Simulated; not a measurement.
## VSe2: which magnetic order is lowest

Aim: find out whether VSe2 carries moments, and which collinear order costs least.

Main program and level: unnamed code; PBE with U = 3.2 eV on V d; plane-wave spin-polarised DFT, collinear, PAW, self-consistent single point; PAW set soft_1.

This is a report of a sequence of runs, with most program output left out.

In doubt: warnings of the run leave room for a lower electronic state (steps 2, 4), so energies may not be the lowest and differences between runs may mislead.

## 1. The structure

It takes space group P-3m1 (No. 164, trigonal). Conventional cell: a = 3.356 Å, b = 3.356 Å, c = 6.104 Å, α = 90.00°, β = 90.00°, γ = 120.00°. Nearest to V lie 6 Se at 2.43 Å. Se has 3 V at 2.43 Å nearest. Farther neighbours and most contacts between anions are not listed.

## 2. Order 1, typed as ferro +

A self-consistent run from these starting moments shows which magnetic state they lead to.

All moments start parallel, the simplest order.

Input file input.yaml:

```yaml
crystal:
  lattice:
    - [3.356, 0.0, 0.0]
    - [-1.678, 2.906381, 0.0]
    - [0.0, 0.0, 6.104]
  atoms:
    - { symbol: V, position: [0.0, 0.0, 0.0], spin: 2.0 }
    - { symbol: Se, position: [0.66666667, 0.33333333, 0.75872906] }
    - { symbol: Se, position: [0.33333333, 0.66666667, 0.24127094] }
magnetization:
  spin_polarized: true
kpoints:
  mp_grid: { grid: [8, 8, 4] }
hamiltonian:
  xc: pbe
  hubbard:
    sites: [{ species: V, l: d, u_eff: 3.2 }]
    projectors: ortho-atomic
  pseudopotentials: { kind: paw, paw: { folder: soft_1 } }
scf:
  occupations: { method: fermi_dirac, width: 0.05 }
checkpoint:
  write: ground.run
  compress: false
  write_wavefunctions: false
  write_every: 100000
```

Run with:

```
dft run input.yaml --threads 4 --pin off --max-ram 8192MiB --backend cpu --events-out ev --progress --plain --runs-dir out
```

Run time: 19 s. Hardware: 4 threads of Intel Xeon Platinum 8488C (Sapphire Rapids), shared host; peak memory 1 GiB; 69 s of CPU time.

Site moment by atom:

| atom | site moment (μB) |
| --- | --- |
| V1 | 1.51 |
| Se2 | -0.16 |
| Se3 | -0.16 |

The run ends ferromagnetic, with moments up to 1.51 μB.

## 3. Start 2: antiferro q=(0,1/2,0) +−

Wavevectors q are in fractions of the reciprocal vectors of the first cell as typed.

Opposed moments come next; the k mesh has the same density, so that energies compare.

The shells start from the occupation matrices of the lowest run so far, in the hope that the orders share one orbital state.

This order needs a doubled cell of 6 atoms.

Input file input.yaml:

```yaml
crystal:
  lattice:
    - [3.356, 0.0, 0.0]
    - [-3.356, 5.812762, 0.0]
    - [0.0, 0.0, 6.104]
  atoms:
    - { symbol: V, position: [0.0, 0.0, 0.0], spin: 2.0 }
    - { symbol: V, position: [0.0, 0.5, 0.0], spin: -2.0 }
    - { symbol: Se, position: [0.66666667, 0.166666665, 0.75872906] }
    - { symbol: Se, position: [0.66666667, 0.666666665, 0.75872906] }
    - { symbol: Se, position: [0.33333333, 0.333333335, 0.24127094] }
    - { symbol: Se, position: [0.33333333, 0.833333335, 0.24127094] }
magnetization:
  spin_polarized: true
kpoints:
  mp_grid: { grid: [8, 4, 4] }
hamiltonian:
  xc: pbe
  hubbard:
    occupation_matrices:
      a0_more:
        matrix:
          - [0.2198, 0.0, 0.0, 0.0, 0.0]
          - [0.0, 0.6314, 0.0, 0.0, -0.1969]
          - [0.0, 0.0, 0.6314, -0.1969, 0.0]
          - [0.0, 0.0, -0.1969, 0.6602, 0.0]
          - [0.0, -0.1969, 0.0, 0.0, 0.6602]
      a0_less:
        matrix:
          - [0.1104, 0.0, 0.0, 0.0, 0.0]
          - [0.0, 0.2649, 0.0, 0.0, 0.1115]
          - [0.0, 0.0, 0.2649, 0.1115, 0.0]
          - [0.0, 0.0, 0.1115, 0.1659, 0.0]
          - [0.0, 0.1115, 0.0, 0.0, 0.1659]
    sites:
      - { site: 0, l: d, u_eff: 3.2, starting_ns: [{ spin: up, occupation_matrix: a0_more }, { spin: down, occupation_matrix: a0_less }] }
      - { site: 1, l: d, u_eff: 3.2, starting_ns: [{ spin: up, occupation_matrix: a0_less }, { spin: down, occupation_matrix: a0_more }] }
    projectors: ortho-atomic
  pseudopotentials: { kind: paw, paw: { folder: soft_1 } }
scf:
  occupations: { method: fermi_dirac, width: 0.05 }
  lower_state_search: "off"
checkpoint:
  write: ground.run
  compress: false
  write_wavefunctions: false
  write_every: 100000
output:
  write_density: true
  write_potential: true
  elf: true
  volumetric_format: npy
```

It took 15 s on 4 threads; peak memory 0.92 GiB; 56 s of CPU time.

Site moment by atom:

| atom | site moment (μB) |
| --- | --- |
| V1 | 1.43 |
| V2 | -1.43 |
| Se3 | -0.04 |
| Se4 | 0.04 |
| Se5 | 0.04 |
| Se6 | -0.04 |

The run ends antiferromagnetic, with moments up to 1.43 μB, 7.24 meV an atom below the first run in free energy.

## 4. Run 3 (antiferro q=(0,0,1/2) +−)

The density is converged from the given moments; the state reached depends on that start.

The shells start from the occupation matrices of the lowest run so far, in the hope that the orders share one orbital state.

This order needs a doubled cell of 6 atoms.

This run holds the same structure in another cell (b 6.712 → 3.356 Å, c 6.104 → 12.208 Å).

Input file input.yaml:

```yaml
crystal:
  lattice:
    - [3.356, 0.0, 0.0]
    - [-1.678, 2.906381, 0.0]
    - [0.0, 0.0, 12.208]
  atoms:
    - { symbol: V, position: [0.0, 0.0, 0.0], spin: 2.0 }
    - { symbol: V, position: [0.0, 0.0, 0.5], spin: -2.0 }
    - { symbol: Se, position: [0.66666667, 0.33333333, 0.37936453] }
    - { symbol: Se, position: [0.66666667, 0.33333333, 0.87936453] }
    - { symbol: Se, position: [0.33333333, 0.66666667, 0.12063547] }
    - { symbol: Se, position: [0.33333333, 0.66666667, 0.62063547] }
magnetization:
  spin_polarized: true
kpoints:
  mp_grid: { grid: [8, 8, 2] }
hamiltonian:
  xc: pbe
  hubbard:
    occupation_matrices:
      a0_more:
        matrix:
          - [0.2488, 0.0, -0.0954, 0.1525, 0.0]
          - [0.0, 0.6239, 0.0, 0.0, -0.1967]
          - [-0.0954, 0.0, 0.605, -0.1968, 0.0]
          - [0.1525, 0.0, -0.1968, 0.6227, 0.0]
          - [0.0, -0.1967, 0.0, 0.0, 0.6498]
      a0_less:
        matrix:
          - [0.1258, 0.0, -0.0107, -0.0136, 0.0]
          - [0.0, 0.3033, 0.0, 0.0, 0.1173]
          - [-0.0107, 0.0, 0.273, 0.1122, 0.0]
          - [-0.0136, 0.0, 0.1122, 0.1711, 0.0]
          - [0.0, 0.1173, 0.0, 0.0, 0.1586]
    sites:
      - { site: 0, l: d, u_eff: 3.2, starting_ns: [{ spin: up, occupation_matrix: a0_more }, { spin: down, occupation_matrix: a0_less }] }
      - { site: 1, l: d, u_eff: 3.2, starting_ns: [{ spin: up, occupation_matrix: a0_less }, { spin: down, occupation_matrix: a0_more }] }
    projectors: ortho-atomic
  pseudopotentials: { kind: paw, paw: { folder: soft_1 } }
scf:
  occupations: { method: fermi_dirac, width: 0.05 }
  lower_state_search: "off"
checkpoint:
  write: ground.run
  compress: false
  write_wavefunctions: false
  write_every: 100000
```

Wall time 9.8 s (4 threads); peak memory 0.84 GiB; 37 s of CPU time.

Site moment by atom:

| atom | site moment (μB) |
| --- | --- |
| V1 | 1.52 |
| V2 | -1.52 |
| Se3 | 0.15 |
| Se4 | -0.15 |
| Se5 | -0.15 |
| Se6 | 0.15 |

The run ends antiferromagnetic, with moments up to 1.52 μB, 1.87 meV an atom above the first run in free energy.

## 5. Order 4, typed as ferro +

The same order again, its shells started from the orbital state of the lowest run.

Changes to input.yaml since step 4:

```diff
@@ -4,10 +4,7 @@
     - [-1.678, 2.906381, 0.0]
-    - [0.0, 0.0, 12.208]
+    - [0.0, 0.0, 6.104]
   atoms:
     - { symbol: V, position: [0.0, 0.0, 0.0], spin: 2.0 }
-    - { symbol: V, position: [0.0, 0.0, 0.5], spin: -2.0 }
-    - { symbol: Se, position: [0.66666667, 0.33333333, 0.37936453] }
-    - { symbol: Se, position: [0.66666667, 0.33333333, 0.87936453] }
-    - { symbol: Se, position: [0.33333333, 0.66666667, 0.12063547] }
-    - { symbol: Se, position: [0.33333333, 0.66666667, 0.62063547] }
+    - { symbol: Se, position: [0.66666667, 0.33333333, 0.75872906] }
+    - { symbol: Se, position: [0.33333333, 0.66666667, 0.24127094] }
 magnetization:
@@ -15,3 +12,3 @@
 kpoints:
-  mp_grid: { grid: [8, 8, 2] }
+  mp_grid: { grid: [8, 8, 4] }
 hamiltonian:
@@ -36,3 +33,2 @@
       - { site: 0, l: d, u_eff: 3.2, starting_ns: [{ spin: up, occupation_matrix: a0_more }, { spin: down, occupation_matrix: a0_less }] }
-      - { site: 1, l: d, u_eff: 3.2, starting_ns: [{ spin: up, occupation_matrix: a0_less }, { spin: down, occupation_matrix: a0_more }] }
     projectors: ortho-atomic
```

Wall time 5.2 s (4 threads); peak memory 0.58 GiB; 19 s of CPU time.

The run ends ferromagnetic, with moments up to 1.51 μB.

It ends on the same state as the earlier run of this order.

## 6. Energies of the orders

Lowest of the starts tried; no proof of the ground state. Ranking, by row:

| typed order | final state | order kept | energy over the lowest (meV an atom) | energy (meV a magnetic atom) | largest moment (μB) | net moment (μB a cell) | atoms |
| --- | --- | --- | --- | --- | --- | --- | --- |
| antiferro q=(0,1/2,0) +- | antiferromagnetic | yes | 0 | 0 | 1.426 | 0 | 6 |
| ferro + | ferromagnetic | yes | 7.238 | 21.71 | 1.507 | 1.307 | 3 |
| antiferro q=(0,0,1/2) +- | antiferromagnetic | yes | 9.105 | 27.32 | 1.517 | 0 | 6 |

## 7. Do the couplings give these energies?

Couplings from a run on the lowest state (constrained moments), the nearest shells, then any above a tenth of the largest J:

| pair | distance (Å) | mean J (meV) | range within the shell (meV) |
| --- | --- | --- | --- |
| V–V | 3.36 | -4.13 | 8.2 |
| V–V | 5.81 | 2.55 | 1.2 |
| V–V | 6.10 | 0.303 | 0 |
| V–V | 6.71 | 3.75 | 0.32 |
| V–V | 6.97 | 0.0892 | 0.22 |
| V–V | 8.43 | -0.0388 | 0.13 |
| V–V | 8.88 | 0.468 | 0.53 |
| V–V | 9.07 | -0.0173 | 0.18 |

With E = −Σ J e·e over ordered pairs, summed pair by pair out to 11.63 Å, the orders cost (meV a magnetic atom):

| typed order | self-consistent | from the couplings |
| --- | --- | --- |
| antiferro q=(0,1/2,0) +- | 0.0 | 0.0 |
| ferro + | 21.7 | 31.3 |
| antiferro q=(0,0,1/2) +- | 27.3 | 32.3 |

## 8. Results

```yaml
lowest_state_found: antiferromagnetic (typed antiferro q=(0,1/2,0) +−)
largest_site_moment_in_that_state: 1.43 μB
net_moment_a_cell_in_that_state: 0 μB
next_state: ferromagnetic, 21.7 meV a magnetic atom higher
```

In words: Of the runs that finished, the antiferromagnetic state from the start «antiferro q=(0,1/2,0) +−» lies lowest, with moments up to 1.43 μB, 22 meV a magnetic atom below the next, a ferromagnetic state. The couplings rank the orders as the self-consistent runs do; the largest miss is 9.58 meV, on an order at 21.7 meV.

**Limits.** Only free energies at a smearing of 0.05 eV are compared; with states at the Fermi level the differences shift at zero width. Only 3 distinct collinear end states were compared; further patterns, canted and longer-period orders are not in the ranking. The cell is a database entry; whether it is the phase that this substance takes at low temperature was not checked, so the results belong to this structure alone. The program's own search for lower states was off in the run that this rests on. This state has no gap, for one spin at least. Whether the real crystal is a metal was not checked: correlation or a distortion that this level or cell lacks can open a gap in such compounds, and a U can create order in a metal.

[Logs and program files are shortened in this print: banners, set-up blocks, solver, clock and traceback lines can be left out without a mark of their own.]

[Logs are printed without paths, hosts, clocks, repeated set-up lines and the standing remarks that a program may print on its own settings, such as how far it seeks lower states.]

[Hosts, paths, dates, database ids (printed as entryN), source tags and the programs' standing remarks are cut or masked in the printed files.]

[Where a cell is said to come from a database of computed structures, the database is the Materials Project.]
